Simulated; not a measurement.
# NaScSe2 (R-3m): refractive index against wavelength

The refractive index of NaScSe2 (R-3m) along x below the direct gap (1.93 eV on the mesh) is read from one computed spectrum, n = √(Re ε). x, y and z are the Cartesian axes of the input cell.

Cell: a, b, c = 7.264, 7.264, 7.264 Å (primitive vectors), 4 atoms.

Method: PBE, independent particles, k-mesh 10×10×10 with interpolation inside its cells, Gaussian parameter 0.15 eV.

Launch of the response step: `dft run input.yaml --threads 4 --pin off --max-ram 8192MiB --backend cpu --events-out ev --progress --plain --runs-dir out`. The run took 45 s, on 4 threads of Arm Neoverse V2, on a shared host.

```
wavelength (nm)  photon energy E (eV)       n
           3000                 0.413  2.9499
           2000                 0.620  2.9744
           1550                 0.800       ?
           1310                 0.946  3.0390
           1064                 1.165  3.1067
```

In the single-oscillator model n² − 1 = E₀E_d/(E₀² − E²), so 1/(n² − 1) = E₀/E_d − E²/(E₀E_d) is linear in E².

Working, on the rows shown:

| x = E² (eV²) | y = 1/(n² − 1) |
| --- | --- |
| 0.170801 | 0.129838 |
| 0.384302 | 0.127436 |
| 0.895757 | 0.121425 |
| 1.35784 | 0.115586 |

Means: x̄ = 0.70218, ȳ = 0.12357. Σ(x − x̄)(y − ȳ) = -0.01021, Σ(x − x̄)² = 0.8508. Slope = -0.01021 / 0.8508 = -0.012; intercept = ȳ − slope · x̄ = 0.132. Turned back into n, the line misses the rows shown by at most 0.002.

Problem. Predict the last column of the withheld row from the fit.

Solution. At x = 0.63984 the line gives y = 0.12432, that is 3.0073. The run gave 3.0055, so the interpolation is off by 0.0018, 1.1 % of the range in the table.

Refitted with all rows, the slope is -0.01201 and the intercept 0.13204. These give E₀ = √(intercept/−slope) = 3.32 eV and E_d = E₀/intercept = 25.1 eV; E₀ is 1.7 times the direct gap. The electronic limit at long wavelengths, without lattice vibrations, is n = √(1 + 1/intercept) = 2.928. Excitons are left out and so are local fields; PBE gaps are as a rule too small. Spin-orbit coupling is left out.

[Logs are printed without paths, hosts, clocks, repeated set-up lines and the standing remarks that a program may print on its own settings, such as how far it seeks lower states.]
